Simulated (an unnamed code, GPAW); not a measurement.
# BaHg2N2 (model structure): what the settings do to the optical spectrum, part 2 of 2

Settings are changed, step by step, from a base run on BaHg2N2 (model structure). The cell was made here by substitution or stacking, whether or not such a phase is known. It was built so: All Cd replaced by Hg and P replaced by N in the P-3m1 structure of BaCd2P2. The cell is first relaxed with the unnamed code.

GPAW 26.7.0; DFT, RPBE, plane-wave PAW (GPAW data sets), scalar-relativistic, RPA, optical limit.

So far. Step 3 (Ground state): There are states at the Fermi level within the smearing, so the occupations stay smeared and the carriers get a Drude term.

**7. Fewer bands**

Transitions reach only as high as the empty bands summed, and the bands left out also lower the static response.

Contents of df.py:

```python
from gpaw.response.df import DielectricFunction

df = DielectricFunction('full.gpw', frequencies={'type': 'nonlinear', 'domega0': 0.03, 'omega2': 8},
                        ecut=50,
                        eta=0.05,
                        nbands=36,
                        rate=0.1,
                        txt='df.txt')
for direction in ['x']:
    df.get_dielectric_function(xc='RPA', direction=direction, filename=f'df_{direction}.csv')
```

The run is started by

```bash
$ OMP_NUM_THREADS=1 python df.py
```

Numbers of over 12 decimals in the logs are rounded to 6 here.

The program printed:

```text
Using integrator: PointIntegrator
NonLinearFrequencyDescriptor(from 0.000 to 70.925 eV, 507 points)
Nonperiodic BCs:  [False False False]
Using integrator: PointIntegrator
NonLinearFrequencyDescriptor(from 0.000 to 70.925 eV, 507 points)
Nonperiodic BCs:  [False False False]
Using integrator: PointIntegrator

Calculating chi0 body with:
    Ground state adapter containing:
    Number of spins: 1
    Number of kpoints: 864
    Number of irreducible kpoints: 242
    Number of completely occupied states: 24
    Number of partially occupied states: 29

[...]
Integral kind: spectral function wings

Calculating drude chi0 with:
    Number of frequency points:507
    Plasma frequency decay rate: 0.1 eV

    Ground state adapter containing:
    Number of spins: 1
    Number of kpoints: 864
    Number of irreducible kpoints: 242
    Number of completely occupied states: 24
    Number of partially occupied states: 29

Symmetries of q_c:
    Direct symmetries (Uq -> q): 4
    Indirect symmetries (TUq -> q): 0
In total 4 allowed symmetries.

242 groups of equivalent kpoints. 71.990741% reduction.

Integral kind: intraband
Plasma frequency:
[[0.5 +0.j   0.  -0.08j 0.  -0.01j]
 [0.  -0.08j 0.49-0.j   0.01+0.j  ]
 [0.  -0.01j 0.01+0.j   0.44+0.j  ]]
```

The runs together. The Im ε by photon energy; read off at these points:

```
photon energy (eV)  base run  fewer bands
              0.50      17.6         17.5
              0.75      17.8         17.7
              0.88      19.1         19.0
              1.00      11.1         11.0
              1.18      13.7         13.6
              1.50      9.60         9.50
              1.73      15.8         15.7
              2.00      7.95         7.87
              2.50      8.23         8.11
              3.00      7.54         7.46
              3.50      6.54         6.49
              4.00      7.42         7.43
              4.50      7.13         7.18
              5.00      5.95         6.06
              5.50      5.10         5.26
              6.00      4.66            -
              6.50      3.85            -
              7.00      3.71            -
              7.50      4.08            -
              8.00      3.70            -
              8.50      2.92            -
              9.00      2.61            -
              9.50      2.42            -
             10.00      1.58            -
             10.50      1.71            -
             11.00      1.99            -
             11.50      1.47            -
             12.00      1.16            -
             12.50      1.07            -
             13.00     0.887            -
             13.50     0.963            -
             14.00     0.884            -
             14.50     0.864            -
             15.00     0.830            -
             15.50     0.851            -
```

**8. A changed input**

In this try the input is made faulty on purpose, to show what that does.

Changes to df.py since step 7:

```diff
@@ -5,6 +5,6 @@
                         eta=0.05,
-                        nbands=36,
+                        nbands=52,
                         rate=0.1,
                         txt='df.txt')
-for direction in ['x']:
+for direction in ['w']:
     df.get_dielectric_function(xc='RPA', direction=direction, filename=f'df_{direction}.csv')
```

The run is started by

```bash
$ OMP_NUM_THREADS=1 python df.py
```

The program printed:

```text
Using integrator: PointIntegrator
NonLinearFrequencyDescriptor(from 0.000 to 82.780 eV, 523 points)
Nonperiodic BCs:  [False False False]
Using integrator: PointIntegrator
NonLinearFrequencyDescriptor(from 0.000 to 82.780 eV, 523 points)
Nonperiodic BCs:  [False False False]
Using integrator: PointIntegrator

Calculating chi0 body with:
    Ground state adapter containing:
    Number of spins: 1
    Number of kpoints: 864
    Number of irreducible kpoints: 242
    Number of completely occupied states: 24
    Number of partially occupied states: 29

    Linear response parametrization:
    q_c: [0.0, 0.0, 0.0]
    Number of frequency points: 523
    Planewave cutoff: 50.0
    Number of bands: 52
    Number of planewaves: 87
    Broadening (eta): 0.05

Integrating chi0 body.

Symmetries of q_c:
    Direct symmetries (Uq -> q): 4
    Indirect symmetries (TUq -> q): 0
In total 4 allowed symmetries.

242 groups of equivalent kpoints. 71.990741% reduction.

Integral kind: spectral function

Calculating chi0 optical extensions with:
    Ground state adapter containing:
    Number of spins: 1
    Number of kpoints: 864
    Number of irreducible kpoints: 242
    Number of completely occupied states: 24
    Number of partially occupied states: 29

    Linear response parametrization:
    Number of frequency points: 523
    Planewave cutoff: 50.0
    Number of bands: 52
    Number of planewaves: 87
    Broadening (eta): 0.05
Integrating chi0 head and wings.

Symmetries of q_c:
    Direct symmetries (Uq -> q): 4
    Indirect symmetries (TUq -> q): 0
In total 4 allowed symmetries.

242 groups of equivalent kpoints. 71.990741% reduction.

Integral kind: spectral function wings

Calculating drude chi0 with:
    Number of frequency points:523
    Plasma frequency decay rate: 0.1 eV

    Ground state adapter containing:
    Number of spins: 1
    Number of kpoints: 864
    Number of irreducible kpoints: 242
    Number of completely occupied states: 24
    Number of partially occupied states: 29

Symmetries of q_c:
    Direct symmetries (Uq -> q): 4
    Indirect symmetries (TUq -> q): 0
In total 4 allowed symmetries.

242 groups of equivalent kpoints. 71.990741% reduction.

Integral kind: intraband
Plasma frequency:
[[0.5 +0.j   0.  -0.08j 0.  -0.01j]
 [0.  -0.08j 0.49-0.j   0.01+0.j  ]
 [0.  -0.01j 0.01+0.j   0.44+0.j  ]]

--- standard output ---
[traceback left out]
KeyError: 'w'
```

The run ended with an error.

The fault put into the input: a direction that is no axis.

The base run's input doesn't have this fault.

**9. Local-field cutoff, 15 eV**

Local fields come from the short-wavelength part of the response; the cutoff sets how many plane waves describe it.

Contents of df.py:

```python
from gpaw.response.df import DielectricFunction

df = DielectricFunction('full.gpw', frequencies={'type': 'nonlinear', 'domega0': 0.03, 'omega2': 8},
                        ecut=15,
                        eta=0.05,
                        nbands=52,
                        rate=0.1,
                        txt='df.txt')
for direction in ['z']:
    df.get_dielectric_function(xc='RPA', direction=direction, filename=f'df_{direction}.csv')
```

The run is started by

```bash
$ OMP_NUM_THREADS=1 python df.py
```

The program printed:

```text
Using integrator: PointIntegrator
NonLinearFrequencyDescriptor(from 0.000 to 82.780 eV, 523 points)
Nonperiodic BCs:  [False False False]
Using integrator: PointIntegrator
NonLinearFrequencyDescriptor(from 0.000 to 82.780 eV, 523 points)
Nonperiodic BCs:  [False False False]
Using integrator: PointIntegrator

Calculating chi0 body with:
    Ground state adapter containing:
    Number of spins: 1
    Number of kpoints: 864
    Number of irreducible kpoints: 242
    Number of completely occupied states: 24
    Number of partially occupied states: 29

[...]
Integral kind: spectral function wings

Calculating drude chi0 with:
    Number of frequency points:523
    Plasma frequency decay rate: 0.1 eV

    Ground state adapter containing:
    Number of spins: 1
    Number of kpoints: 864
    Number of irreducible kpoints: 242
    Number of completely occupied states: 24
    Number of partially occupied states: 29

Symmetries of q_c:
    Direct symmetries (Uq -> q): 4
    Indirect symmetries (TUq -> q): 0
In total 4 allowed symmetries.

242 groups of equivalent kpoints. 71.990741% reduction.

Integral kind: intraband
Plasma frequency:
[[0.5 +0.j   0.  -0.08j 0.  -0.01j]
 [0.  -0.08j 0.49-0.j   0.01+0.j  ]
 [0.  -0.01j 0.01+0.j   0.44+0.j  ]]
```

The local-field cutoff is low, so local fields may not be converged.

The Im ε has structure finer than the step of the table below, so its rows give means over 0.5 eV, whole bins alone (the curve runs from 0.305 to 15.9 eV). Peaks (eV: height): base run 0.59: 14.4, 1.35: 10.7, 1.88: 14.1, 3.02: 8.45, 5.32: 7.48, 6.87: 6.19; local-field cutoff, 15 eV 0.59: 15.4, 1.35: 11.0, 1.88: 14.9, 3.02: 8.91, 5.32: 7.88, 6.87: 7.01.

The runs together. Table of Im ε by photon energy; means over each step:

```
photon energy (eV)  base run  local-field cutoff, 15 eV
               1.0      7.54                       7.90
               1.5      8.65                       9.01
               2.0      9.84                       10.3
               2.5      6.63                       7.15
               3.0      6.51                       6.78
               3.5      5.35                       5.49
               4.0      5.34                       5.47
               4.5      4.33                       4.57
               5.0      6.04                       6.71
               5.5      5.73                       6.08
               6.0      5.15                       5.74
               6.5      5.18                       5.87
               7.0      5.58                       6.22
               7.5      4.77                       5.17
               8.0      3.27                       3.65
               8.5      2.76                       3.23
               9.0      2.91                       3.46
               9.5      2.67                       3.01
              10.0      2.14                       2.47
              10.5      1.94                       2.20
              11.0      1.68                       1.89
              11.5      1.72                       1.92
              12.0      1.65                       1.79
              12.5      1.31                       1.41
              13.0      1.10                       1.28
              13.5     0.947                       1.18
              14.0      1.02                       1.34
              14.5     0.917                       1.30
              15.0     0.932                       1.34
              15.5     0.987                       1.09
```

**10. Coarser mesh, 6×6×6**

A change of the response mesh tests the sum over the zone.

This step: DFT, RPBE, plane-wave PAW (GPAW data sets), scalar-relativistic, bands at fixed density (GPAW 26.7.0).

Contents of nscf.py:

```python
from ase.dft.bandgap import bandgap
from gpaw import GPAW, FermiDirac

calc = GPAW('gs.gpw').fixed_density(kpts={'size': (6, 6, 6), 'gamma': True}, nbands=58, convergence={'bands': 52},
                                    occupations=FermiDirac(0.05), txt='nscf.txt')
print('gap (eV)', bandgap(calc, output=None)[0])
print('direct gap (eV)', bandgap(calc, direct=True, output=None)[0])
calc.write('full.gpw', mode='all')
```

The run is started by

```bash
$ OMP_NUM_THREADS=1 python nscf.py
```

The program printed:

```text
Diagonalizing LCAO Hamiltonian
Converting LCAO to pw mode
convergence criteria:
- Maximum integral of absolute [eigenst]ate change: 4e-08 eV^2 / valence electron
maximum number of iterations: 150

SCF iterations
|iter     |      energy | eigst |  dens |
|iter:   1||             | +2.66 |       |
|iter:   2||             | +1.57 |       |
|iter:   3||             | +0.47 |       |
[...]
|iter:  10||             | -6.31 |       |
|iter:  11||             | -7.01 |       |
|iter:  12||             | -7.76c|       |
SCF steps: 12
  __  _  _
 | _ |_)|_||  |
 |__||  | ||/\| - 26.7.0

Versions:
  Python: 3.12.14
  ASE:    3.29.0
  Numpy:  2.5.5
  Scipy:  1.18.1
  Libxc:  7.0.0

Input parameters:
  mode=PW(ecut=400.0),
  convergence={'bands': 52},
  gpts=array([20, 20, 35]),
  kpts=MonkhorstPack(size=(6, 6, 6), gamma=True),
  maxiter=150,
  nbands=58,
  occupations=Occupations(name='fermi-dirac', width=0.05, fixmagmom=False),
  parallel={},
  xc=XC(name='RPBE')

--- standard output ---
gap (eV) 0.0
direct gap (eV) 0.0
```

**11. Dielectric function on the coarser mesh, 6×6×6**

This step: DFT, RPBE, plane-wave PAW (GPAW data sets), scalar-relativistic, RPA, optical limit (GPAW 26.7.0).

Contents of df.py:

```python
from gpaw.response.df import DielectricFunction

df = DielectricFunction('full.gpw', frequencies={'type': 'nonlinear', 'domega0': 0.03, 'omega2': 8},
                        ecut=50,
                        eta=0.05,
                        nbands=52,
                        rate=0.1,
                        txt='df.txt')
for direction in ['x']:
    df.get_dielectric_function(xc='RPA', direction=direction, filename=f'df_{direction}.csv')
```

The run is started by

```bash
$ OMP_NUM_THREADS=1 python df.py
```

The program printed:

```text
Using integrator: PointIntegrator
NonLinearFrequencyDescriptor(from 0.000 to 82.780 eV, 523 points)
Nonperiodic BCs:  [False False False]
Using integrator: PointIntegrator
NonLinearFrequencyDescriptor(from 0.000 to 82.780 eV, 523 points)
Nonperiodic BCs:  [False False False]
Using integrator: PointIntegrator

Calculating chi0 body with:
    Ground state adapter containing:
    Number of spins: 1
    Number of kpoints: 216
    Number of irreducible kpoints: 68
    Number of completely occupied states: 24
    Number of partially occupied states: 29

[...]
Integral kind: spectral function wings

Calculating drude chi0 with:
    Number of frequency points:523
    Plasma frequency decay rate: 0.1 eV

    Ground state adapter containing:
    Number of spins: 1
    Number of kpoints: 216
    Number of irreducible kpoints: 68
    Number of completely occupied states: 24
    Number of partially occupied states: 29

Symmetries of q_c:
    Direct symmetries (Uq -> q): 4
    Indirect symmetries (TUq -> q): 0
In total 4 allowed symmetries.

68 groups of equivalent kpoints. 68.518519% reduction.

Integral kind: intraband
Plasma frequency:
[[0.44-0.j   0.  +0.15j 0.  +0.01j]
 [0.  +0.15j 0.41-0.j   0.01-0.j  ]
 [0.  +0.01j 0.01-0.j   0.5 -0.j  ]]
```

The sum runs over mesh points 0.30 Å⁻¹ apart with no interpolation, so peaks are partly noise of the mesh, and the Drude plasma energy, a sum over the Fermi surface, isn't converged.

The Im ε has structure finer than the step of the table below, so its rows give means over 0.5 eV, whole bins alone (the curve runs from 0.305 to 15.9 eV). Peaks (eV: height): base run 0.52: 18.2, 0.75: 17.9, 0.88: 19.1, 1.18: 13.8, 1.73: 15.9, 2.59: 9.84; dielectric function on the coarser mesh, 6×6×6 0.52: 49.6, 0.72: 38.4, 1.77: 24.0.

The runs together. Im ε against photon energy; means over each step:

```
photon energy (eV)  base run  dielectric function on the coarser mesh, 6×6×6
               1.0      14.3                                            12.3
               1.5      11.4                                            14.2
               2.0      9.66                                            11.2
               2.5      8.18                                            8.53
               3.0      7.49                                            6.59
               3.5      7.16                                            8.73
               4.0      7.96                                            6.46
               4.5      6.91                                            7.62
               5.0      5.94                                            6.06
               5.5      4.92                                            4.84
               6.0      4.42                                            4.18
               6.5      4.03                                            4.30
               7.0      3.70                                            3.80
               7.5      3.71                                            3.78
               8.0      3.61                                            3.46
               8.5      2.90                                            2.93
               9.0      2.48                                            2.59
               9.5      2.33                                            2.16
              10.0      1.60                                            1.53
              10.5      1.82                                            1.94
              11.0      1.87                                            1.87
              11.5      1.40                                            1.44
              12.0      1.14                                            1.20
              12.5      1.06                                            1.05
              13.0     0.931                                           0.874
              13.5     0.914                                           0.889
              14.0     0.837                                           0.845
              14.5     0.849                                           0.834
              15.0     0.828                                           0.906
              15.5     0.870                                           0.849
```

**12. Outcome**

The carriers' damping of 0.1 eV is typed, not computed; it shapes the response at the lowest energies. Spin-orbit coupling is left out although heavy atoms are present. The curves end at 16 eV, about where the summed bands run out. The cell grew by 13 % in the relaxation, which can come from the guessed start or, where layers or molecules are weakly bound, from the missing dispersion term; a larger cell lowers ε. In this version of GPAW the matrix elements of the optical limit are incomplete, which can lower ε − 1 by up to a tenth where first-row anions or d states rule, and shift it by more in d metals. GPAW's carrier term has the form −ωp²/(ω + i·rate)², which damps like twice the rate and fails at low energy, so the curves leave the lowest energies out. In the base run the sum runs over mesh points 0.15 Å⁻¹ apart with no interpolation, so peaks are partly noise of the mesh, and the Drude plasma energy, a sum over the Fermi surface, isn't converged.

[Machine, clock and banner lines and Python warnings are left out of the logs.]

[Logs are printed without paths, hosts, clocks, repeated set-up lines and the standing remarks that a program may print on its own settings, such as how far it seeks lower states.]

[Hosts, paths, dates, database ids (printed as entryN), source tags and the programs' standing remarks are cut or masked in the printed files.]
